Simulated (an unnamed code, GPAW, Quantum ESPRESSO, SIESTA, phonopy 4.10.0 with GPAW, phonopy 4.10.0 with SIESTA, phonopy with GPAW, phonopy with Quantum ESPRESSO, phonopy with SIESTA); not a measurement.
# CaS (Oldhamite): frozen phonons in the unit cell, part 2 of 2

Aim: the zone-centre modes of CaS (Oldhamite) from the forces on displaced atoms, in more than one program.

Quantum ESPRESSO 7.5; DFT LDA, scalar-relativistic, plane waves, JTH PAW pseudopotentials (first level; the others are named where they enter).

So far, highest optical zone-centre mode (no LO-TO term) (cm⁻¹): step 5 (from forces to phonons, Quantum ESPRESSO LDA (own cell)) 243.

The database entry behind the starting cell differs from later determinations by our own check (0.1 to 0.3 % short, probably kX units), so it need not match the best structure at ambient conditions.

## Step 8: Force constants by phonopy, GPAW LDA (own cell)

Level of this step: DFT LDA, scalar-relativistic, plane waves, GPAW PAW setups (phonopy 4.10.0 with GPAW).

phonons.py

```python
import numpy as np
import phonopy

ph = phonopy.load('phonopy_disp.yaml', produce_fc=False, is_nac=False)
f = np.load('forces.npy')
ph.forces = f - f.mean(axis=1, keepdims=True)
ph.produce_force_constants()
ph.symmetrize_force_constants()
ph.run_qpoints([[0, 0, 0]])
print('THz', np.round(ph.qpoints.frequencies[0], 3))
ph.set_irreps([0, 0, 0], degeneracy_tolerance=0.05)
ph.show_irreps()
```

Run with:

```console
python phonons.py
```

The log of the run:

```text
THz [0.    0.    0.    7.288 7.288 7.288]

-------------------------------
  Irreducible representations
-------------------------------
q-point: [0. 0. 0.]
Point group: m-3m
Point group at q-point: m-3m

Original rotation matrices:

     1         2         3         4         5         6
 --------  --------  --------  --------  --------  --------
  1  0  0  -1  0  0   1  1  1  -1 -1 -1   0  1  0   0 -1  0
  0  1  0   0 -1  0   0  0 -1   0  0  1   1  0  0  -1  0  0
  0  0  1   0  0 -1  -1  0  0   1  0  0  -1 -1 -1   1  1  1

     7         8         9        10        11        12
 --------  --------  --------  --------  --------  --------
  0  0 -1   0  0  1  -1 -1 -1   1  1  1   0 -1  0   0  1  0
  1  1  1  -1 -1 -1   0  0  1   0  0 -1  -1  0  0   1  0  0
  0 -1  0   0  1  0   0  1  0   0 -1  0   0  0 -1   0  0  1

    13        14        15        16        17        18
 --------  --------  --------  --------  --------  --------
  0  0  1   0  0 -1  -1  0  0   1  0  0   0  0  1   0  0 -1
 -1 -1 -1   1  1  1   0 -1  0   0  1  0   1  0  0  -1  0  0
  1  0  0  -1  0  0   1  1  1  -1 -1 -1   0  1  0   0 -1  0

    19        20        21        22        23        24
 --------  --------  --------  --------  --------  --------
 -1  0  0   1  0  0  -1 -1 -1   1  1  1   0 -1  0   0  1  0
  1  1  1  -1 -1 -1   0  1  0   0 -1  0   0  0 -1   0  0  1
  0  0 -1   0  0  1   1  0  0  -1  0  0   1  1  1  -1 -1 -1

    25        26        27        28        29        30
 --------  --------  --------  --------  --------  --------
  0  1  0   0 -1  0   0  0 -1   0  0  1   1  0  0  -1  0  0
 -1 -1 -1   1  1  1   0 -1  0   0  1  0   0  0  1   0  0 -1
  0  0  1   0  0 -1  -1  0  0   1  0  0  -1 -1 -1   1  1  1

    31        32        33        34        35        36
 --------  --------  --------  --------  --------  --------
  1  1  1  -1 -1 -1   0  1  0   0 -1  0   0  0 -1   0  0  1
[...]
37        38        39        40        41        42
 --------  --------  --------  --------  --------  --------
[...]
43        44        45        46        47        48
 --------  --------  --------  --------  --------  --------
[...]
Transformation matrix:

 0.000  0.500  0.500
 0.500  0.000  0.500
 0.500  0.500  0.000

Rotation matrices after transformation matrix:

     E         i        C4        S4       C4^2       sgh
 --------  --------  --------  --------  --------  --------
[...]
C4        S4       C4^2       sgh       C2        sgd
 --------  --------  --------  --------  --------  --------
[...]
C4^2       sgh       C2        sgd       C3        S6
 --------  --------  --------  --------  --------  --------
[...]
C2        sgd       C3        S6        C4        S4
 --------  --------  --------  --------  --------  --------
[...]
C3        S6        C2        sgd       C3        S6
 --------  --------  --------  --------  --------  --------
[...]
C4        S4        C3        S6        C4        S4
 --------  --------  --------  --------  --------  --------
[...]
0  1  0   0 -1  0   0  0  1   0  0 -1   0  0  1   0  0 -1
  1  0  0  -1  0  0   1  0  0  -1  0  0   0 -1  0   0  1  0

    C3        S6        C2        sgd       C3        S6
 --------  --------  --------  --------  --------  --------
  0 -1  0   0  1  0  -1  0  0   1  0  0   0 -1  0   0  1  0
  0  0  1   0  0 -1   0  0  1   0  0 -1   0  0 -1   0  0  1
 -1  0  0   1  0  0   0  1  0   0 -1  0   1  0  0  -1  0  0

    C2        sgd       C3        S6        C4        S4
 --------  --------  --------  --------  --------  --------
 -1  0  0   1  0  0   0  1  0   0 -1  0   1  0  0  -1  0  0
  0  0 -1   0  0  1   0  0 -1   0  0  1   0  0 -1   0  0  1
  0 -1  0   0  1  0  -1  0  0   1  0  0   0  1  0   0 -1  0

Character table:

  1 (  -0.000): T1u
    ( 3,   0.0) ( 3, 180.0) ( 1,   0.0) ( 1, 180.0) ( 1, 180.0) ( 1,   0.0)
    ( 1,   0.0) ( 1, 180.0) ( 1, 180.0) ( 1,   0.0) ( 1, 180.0) ( 1,   0.0)
    ( 1, 180.0) ( 1,   0.0) ( 1, 180.0) ( 1,   0.0) ( 0,   0.0) ( 0,   0.0)
    ( 1, 180.0) ( 1,   0.0) ( 0,   0.0) ( 0,   0.0) ( 1,   0.0) ( 1, 180.0)
    ( 0,   0.0) ( 0,   0.0) ( 1, 180.0) ( 1,   0.0) ( 0,   0.0) ( 0,   0.0)
    ( 1,   0.0) ( 1, 180.0) ( 0,   0.0) ( 0,   0.0) ( 1,   0.0) ( 1, 180.0)
    ( 0,   0.0) ( 0,   0.0) ( 1, 180.0) ( 1,   0.0) ( 0,   0.0) ( 0,   0.0)
    ( 1, 180.0) ( 1,   0.0) ( 0,   0.0) ( 0,   0.0) ( 1,   0.0) ( 1, 180.0)

  4 (   7.288): T1u
    ( 3,   0.0) ( 3, 180.0) ( 1,   0.0) ( 1, 180.0) ( 1, 180.0) ( 1,   0.0)
    ( 1,   0.0) ( 1, 180.0) ( 1, 180.0) ( 1,   0.0) ( 1, 180.0) ( 1,   0.0)
    ( 1, 180.0) ( 1,   0.0) ( 1, 180.0) ( 1,   0.0) ( 0,   0.0) ( 0,   0.0)
    ( 1, 180.0) ( 1,   0.0) ( 0,   0.0) ( 0,   0.0) ( 1,   0.0) ( 1, 180.0)
    ( 0,   0.0) ( 0,   0.0) ( 1, 180.0) ( 1,   0.0) ( 0,   0.0) ( 0,   0.0)
    ( 1,   0.0) ( 1, 180.0) ( 0,   0.0) ( 0,   0.0) ( 1,   0.0) ( 1, 180.0)
    ( 0,   0.0) ( 0,   0.0) ( 1, 180.0) ( 1,   0.0) ( 0,   0.0) ( 0,   0.0)
    ( 1, 180.0) ( 1,   0.0) ( 0,   0.0) ( 0,   0.0) ( 1,   0.0) ( 1, 180.0)
```

Numbers from this step:

- highest optical zone-centre mode (no LO-TO term): 243.1 cm⁻¹
- lowest optical zone-centre mode: 243.1 cm⁻¹

No LO-TO term; unit eigenvectors of the mass-weighted matrix. Modes at Γ, with each element's share of the kinetic energy:

```csv
mode,frequency (cm⁻¹),symmetry,Ca %,S %
1,0.0,T1u,56,44
2,0.0,T1u,56,44
3,0.0,T1u,56,44
4,243.1,T1u,44,56
5,243.1,T1u,44,56
6,243.1,T1u,44,56
```

The highest optical mode goes from 243.0 cm⁻¹ in the first level to 243.1 cm⁻¹, in a cell 0.6 % larger.

## Step 9: Side by side: Quantum ESPRESSO LDA JTH PAW 40 (own cell) and GPAW LDA 600 (own cell)

Modes are matched by rank at each shared wavevector, so modes of unlike symmetry can be paired where their order differs.

Numbers from this step:

| Property | Result |
| --- | --- |
| root-mean-square difference | 0.11 cm⁻¹ |
| largest difference | 0.11 cm⁻¹ |

Mode numbers are those of the first run; the acoustic modes at Γ are left out. Frequencies side by side, by row:

```csv
q (reciprocal lattice),mode,Quantum ESPRESSO LDA JTH PAW 40 (own cell) (cm⁻¹),GPAW LDA 600 (own cell) (cm⁻¹)
0 0 0,4,243,243.1
0 0 0,5,243,243.1
0 0 0,6,243,243.1
```

The largest difference on the solved modes is 0.11 cm⁻¹, 0.045 % of the first level's highest frequency.

## Step 10: The level's own cell, SIESTA LDA DZP

A level has its own equilibrium cell, which is sought here; levels that aren't relaxed below take the first one's cell. Strictly confined atomic orbitals (DZP) keep the basis small; forces then carry an error of the basis and a ripple from the real-space grid.

This step: DFT LDA, numerical atomic orbitals (DZP), PseudoDojo norm-conserving pseudopotentials converted to PSML (SIESTA 5.4.2).

relax.py

```python
import os
import numpy as np
from ase.io import read, write
from ase.units import Rydberg
from ase.calculators.siesta import Siesta
from ase.calculators.siesta.parameters import Species
from ase.constraints import FixSymmetry
from ase.optimize import BFGS
from ase.filters import FrechetCellFilter

def calculator(label):
    return Siesta(label='siesta', directory=label, command='mpirun -n 4 siesta < PREFIX.fdf > PREFIX.out', xc='PW92', basis_set='DZP',
                  energy_shift=0.005 * Rydberg, mesh_cutoff=800 * Rydberg, spin='non-polarized', pseudo_path=os.path.abspath('pseudo'), symlink_pseudos=True,
                  species=[Species(symbol=e, basis_set='DZP', pseudopotential=e + '.psml') for e in ['Ca', 'S']],
                  fdf_arguments={'kgrid.MonkhorstPack': ['8 0 0 0.0', '0 8 0 0.0', '0 0 8 0.0'], 'SCF.DM.Tolerance': 1e-6, 'MaxSCFIterations': 200, 'SCF.MustConverge': True,
                                 'ElectronicTemperature': '0.01 eV', 'SCF.Mixer.Weight': 0.2, 'SCF.Mixer.History': 8, 'Diag.ParallelOverK': True,
                                 'Grid.CellSampling': ['0.5 0.5 0.0', '0.5 0.0 0.5', '0.0 0.5 0.5']})

atoms = read('POSCAR')
atoms.set_constraint(FixSymmetry(atoms, symprec=1e-3))
atoms.calc = calculator('relax')
opt = BFGS(FrechetCellFilter(atoms), trajectory='relax.traj')
if not opt.run(fmax=0.002, steps=80):
    raise RuntimeError('relaxation not converged')
print('cell', atoms.cell.cellpar().round(4), 'volume per atom', round(atoms.get_volume() / len(atoms), 4))
```

POSCAR

```
Ca S 
 1.0000000000000000
     0.0000000000000000    2.7814325000000015    2.7814325000000011
     2.7814325000000006    0.0000000000000000    2.7814325000000011
     2.7814325000000006    2.7814325000000020    0.0000000000000000
 Ca  S  
   1   1
Direct
  0.0000000000000000  0.0000000000000000  0.0000000000000000
  0.5000000000000001  0.4999999999999998  0.5000000000000000
```

Run with:

```console
python relax.py
```

The log of the run:

```text
[clock times left out]
Step          Energy          fmax
BFGS:    0    -1355.795377        1.318042
BFGS:    1    -1355.860301        0.984386
BFGS:    2    -1355.949164        0.108504
BFGS:    3    -1355.950375        0.010197
BFGS:    4    -1355.950386        0.000208
cell [ 4.0981  4.0981  4.0981 60.     60.     60.    ] volume per atom 24.3337
```

The steps of the relaxation:

```csv
step,energy less that of the first step (eV),volume (Å³)
1,0.0000,43.04
2,-0.0649,44.27
3,-0.1538,48.12
4,-0.1550,48.62
5,-0.1550,48.67
```

```csv
"conventional cell, symmetrised",before,after,change
a (Å),5.563,5.796,+4.2 %
b (Å),5.563,5.796,+4.2 %
c (Å),5.563,5.796,+4.2 %
volume (Å³/atom),21.52,24.33,+13.1 %
```

The relaxed structure:

```cif
data_structure
_symmetry_space_group_name_H-M 'P 1'
_symmetry_Int_Tables_number 1
_cell_length_a 4.0981
_cell_length_b 4.0981
_cell_length_c 4.0981
_cell_angle_alpha 60.000
_cell_angle_beta 60.000
_cell_angle_gamma 60.000
_cell_volume 48.67
loop_
_atom_site_label
_atom_site_type_symbol
_atom_site_fract_x
_atom_site_fract_y
_atom_site_fract_z
_atom_site_occupancy
Ca1 Ca 0.00000 0.00000 0.00000 1
S2 S 0.50000 0.50000 0.50000 1
```

Worked out from the results:

| Property | Result |
| --- | --- |
| volume per atom | 24.33 Å³ |

Its volume is 13.1 % above that of the first level, more than one functional should allow: the basis or the potentials of one of the two are at fault.

## Step 11: Displaced cells, SIESTA LDA DZP (own cell)

forces.py

```python
import os
import numpy as np
from ase.io import read, write
from ase.units import Rydberg
from ase.calculators.siesta import Siesta
from ase.calculators.siesta.parameters import Species
from glob import glob

def calculator(label):
    return Siesta(label='siesta', directory=label, command='mpirun -n 4 siesta < PREFIX.fdf > PREFIX.out', xc='PW92', basis_set='DZP',
                  energy_shift=0.005 * Rydberg, mesh_cutoff=800 * Rydberg, spin='non-polarized', pseudo_path=os.path.abspath('pseudo'), symlink_pseudos=True,
                  species=[Species(symbol=e, basis_set='DZP', pseudopotential=e + '.psml') for e in ['Ca', 'S']],
                  fdf_arguments={'kgrid.MonkhorstPack': ['8 0 0 0.0', '0 8 0 0.0', '0 0 8 0.0'], 'SCF.DM.Tolerance': 1e-6, 'MaxSCFIterations': 200, 'SCF.MustConverge': True,
                                 'ElectronicTemperature': '0.01 eV', 'SCF.Mixer.Weight': 0.2, 'SCF.Mixer.History': 8, 'Diag.ParallelOverK': True,
                                 'Grid.CellSampling': ['0.5 0.5 0.0', '0.5 0.0 0.5', '0.0 0.5 0.5']})

forces = []
for name in sorted(glob('POSCAR-*')):
    atoms = read(name, format='vasp')
    atoms.calc = calculator(name.replace('POSCAR', 'disp'))
    forces.append(atoms.get_forces())
    print(name, 'energy', round(atoms.get_potential_energy(), 6), 'eV  largest force', round(float(abs(forces[-1]).max()), 5), 'eV/A', flush=True)
np.save('forces.npy', np.array(forces))
```

POSCAR

```
Ca S 
 1.0000000000000000
     0.0000000000000000    2.8978070000000007    2.8978069999999989
     2.8978069999999989    0.0000000000000000    2.8978069999999985
     2.8978069999999989    2.8978070000000007    0.0000000000000000
 Ca  S  
   1   1
Direct
  0.0000000000000000  0.0000000000000000 -0.0000000000000000
  0.4999999999999999  0.4999999999999999  0.5000000000000001
```

displace.py

```python
import phonopy
from phonopy.interface.calculator import read_crystal_structure, write_supercells_with_displacements

cell, info = read_crystal_structure('POSCAR', interface_mode='vasp')
ph = phonopy.Phonopy(cell, supercell_matrix=[1, 1, 1], primitive_matrix='P')
ph.generate_displacements(distance=0.02)
write_supercells_with_displacements('vasp', ph.supercell, ph.supercells_with_displacements)
ph.save('phonopy_disp.yaml')
print(len(ph.supercells_with_displacements), 'displaced supercells of', len(ph.supercell), 'atoms')
```

Run with:

```console
python displace.py
python forces.py
```

The log of the run:

```text
POSCAR-001 energy -1355.949399 eV  largest force 0.06975 eV/A
POSCAR-002 energy -1355.949404 eV  largest force 0.06979 eV/A
```

Worked out from the results:

```
net force left over, by displaced cell : 9.00e-5, 7.00e-5 eV/Å
```

The largest force component is 0.070 eV/Å.

## Step 12: Force constants by phonopy, SIESTA LDA DZP (own cell)

phonons.py is that of step 8.

Run with:

```console
python phonons.py
```

The log of the run:

```text
THz [-0.     0.     0.     8.226  8.226  8.226]

-------------------------------
  Irreducible representations
-------------------------------
q-point: [0. 0. 0.]
Point group: m-3m
Point group at q-point: m-3m

Original rotation matrices:

     1         2         3         4         5         6
 --------  --------  --------  --------  --------  --------
  1  0  0  -1  0  0   1  1  1  -1 -1 -1   0  1  0   0 -1  0
  0  1  0   0 -1  0   0  0 -1   0  0  1   1  0  0  -1  0  0
  0  0  1   0  0 -1  -1  0  0   1  0  0  -1 -1 -1   1  1  1

     7         8         9        10        11        12
 --------  --------  --------  --------  --------  --------
[...]
13        14        15        16        17        18
 --------  --------  --------  --------  --------  --------
[...]
37        38        39        40        41        42
[...]
43        44        45        46        47        48
[...]
Transformation matrix:

 0.000  0.500  0.500
 0.500  0.000  0.500
 0.500  0.500  0.000

[...]
C4        S4       C4^2       sgh       C2        sgd
[...]
C4^2       sgh       C2        sgd       C3        S6
[...]
C2        sgd       C3        S6        C4        S4
[...]
C3        S6        C2        sgd       C3        S6
[...]
C4        S4        C3        S6        C4        S4
[...]
C3        S6        C2        sgd       C3        S6
 --------  --------  --------  --------  --------  --------
[...]
C2        sgd       C3        S6        C4        S4
 --------  --------  --------  --------  --------  --------
[...]
0  0 -1   0  0  1   0  0 -1   0  0  1   0  0 -1   0  0  1
  0 -1  0   0  1  0  -1  0  0   1  0  0   0  1  0   0 -1  0

Character table:

  1 (  -0.000): T1u
    ( 3,   0.0) ( 3, 180.0) ( 1,   0.0) ( 1, 180.0) ( 1, 180.0) ( 1,   0.0)
    ( 1,   0.0) ( 1, 180.0) ( 1, 180.0) ( 1,   0.0) ( 1, 180.0) ( 1,   0.0)
    ( 1, 180.0) ( 1,   0.0) ( 1, 180.0) ( 1,   0.0) ( 0,   0.0) ( 0,   0.0)
[...]
4 (   8.226): T1u
[...]
( 0,   0.0) ( 0,   0.0) ( 1, 180.0) ( 1,   0.0) ( 0,   0.0) ( 0,   0.0)
    ( 1, 180.0) ( 1,   0.0) ( 0,   0.0) ( 0,   0.0) ( 1,   0.0) ( 1, 180.0)
```

Worked out from the results:

```yaml
highest_optical_zone_centre_mode_no_lo_to_term: 274.4 cm⁻¹
lowest_optical_zone_centre_mode: 274.4 cm⁻¹
```

No LO-TO term; unit eigenvectors of the mass-weighted matrix. Modes at Γ, with each element's share of the kinetic energy:

```csv
mode,frequency (cm⁻¹),symmetry,Ca %,S %
1,0.0,T1u,56,44
2,0.0,T1u,56,44
3,0.0,T1u,56,44
4,274.4,T1u,44,56
5,274.4,T1u,44,56
6,274.4,T1u,44,56
```

The highest optical mode goes from 243 cm⁻¹ in the first level to 274 cm⁻¹, in a cell 13.1 % larger.

## Step 13: Side by side: Quantum ESPRESSO LDA JTH PAW 40 (own cell) and SIESTA LDA DZP (own cell)

Worked out from the results:

```yaml
root_mean_square_difference: 31.4 cm⁻¹
largest_difference: 31.4 cm⁻¹
```

Optical modes, paired by symmetry label. Frequencies side by side, by row:

```csv
q (reciprocal lattice),mode,Quantum ESPRESSO LDA JTH PAW 40 (own cell) (cm⁻¹),SIESTA LDA DZP (own cell) (cm⁻¹)
0 0 0,4,243,274.4
0 0 0,5,243,274.4
0 0 0,6,243,274.4
```

The largest difference on the solved modes is 31.4 cm⁻¹, 13 % of the first level's highest frequency, on a mode that goes from 243 to 274 cm⁻¹. With one functional a miss of this size is no scatter between programs: it points to the atomic-orbital basis or the pseudopotentials of the second run.

## Step 14: All levels side by side

Results are set side by side.

Optical modes at the zone centre, no LO-TO term. Levels:

```csv
level,volume (Å³/atom),highest (cm⁻¹),median (cm⁻¹),lowest optical (cm⁻¹),imaginary modes
Quantum ESPRESSO LDA JTH PAW 40 (own cell),21.52,243,243,243,0
GPAW LDA 600 (own cell),21.66,243.1,243.1,243.1,0
SIESTA LDA DZP (own cell),24.33,274.4,274.4,274.4,0
```

The highest mode spans 243.0 to 274.4 cm⁻¹ over the rows.

## Step 15: Outcome

* space group after relaxation: Fm-3m
* highest and lowest optical mode, Quantum ESPRESSO LDA JTH PAW 40 (own cell): 243 and 243 cm⁻¹
* highest and lowest optical mode, GPAW LDA 600 (own cell): 243 and 243 cm⁻¹
* highest and lowest optical mode, SIESTA LDA DZP (own cell): 274 and 274 cm⁻¹
* highest optical zone-centre mode (no LO-TO term) (first level): 243.0 cm⁻¹

In words: With Quantum ESPRESSO LDA the optical modes of CaS (Oldhamite) at the zone centre lie at 243 cm⁻¹, so it is stable at Γ. Without the LO-TO term the highest polar mode is the transverse one. Each in its own relaxed cell, GPAW LDA 600 misses Quantum ESPRESSO LDA JTH PAW 40 by 0.045 %, and SIESTA LDA DZP, the farthest, misses it by 13 % of its highest frequency (root mean square). GPAW LDA 600 (own cell) and SIESTA LDA DZP (own cell) stand 13 % apart by the same measure. Where modes are paired by rank, a crossing of modes can hide larger changes than these shares show. No row of the table has an imaginary mode at the zone centre; other wavevectors were not solved. No LO-TO term was added to the displaced-cell results, so polar modes near Γ lack their splitting. These are harmonic frequencies at zero temperature: anharmonic shifts and linewidths and thermal expansion are left out. The unnamed code's run uses PAW files made for PBE under another functional.

[Host names and launcher messages were left out of these logs when they were recorded.]

[Logs are printed without paths, hosts, clocks, repeated set-up lines and the standing remarks that a program may print on its own settings, such as how far it seeks lower states.]

[Hosts, paths, dates, database ids (printed as entryN), source tags and the programs' standing remarks are cut or masked in the printed files.]
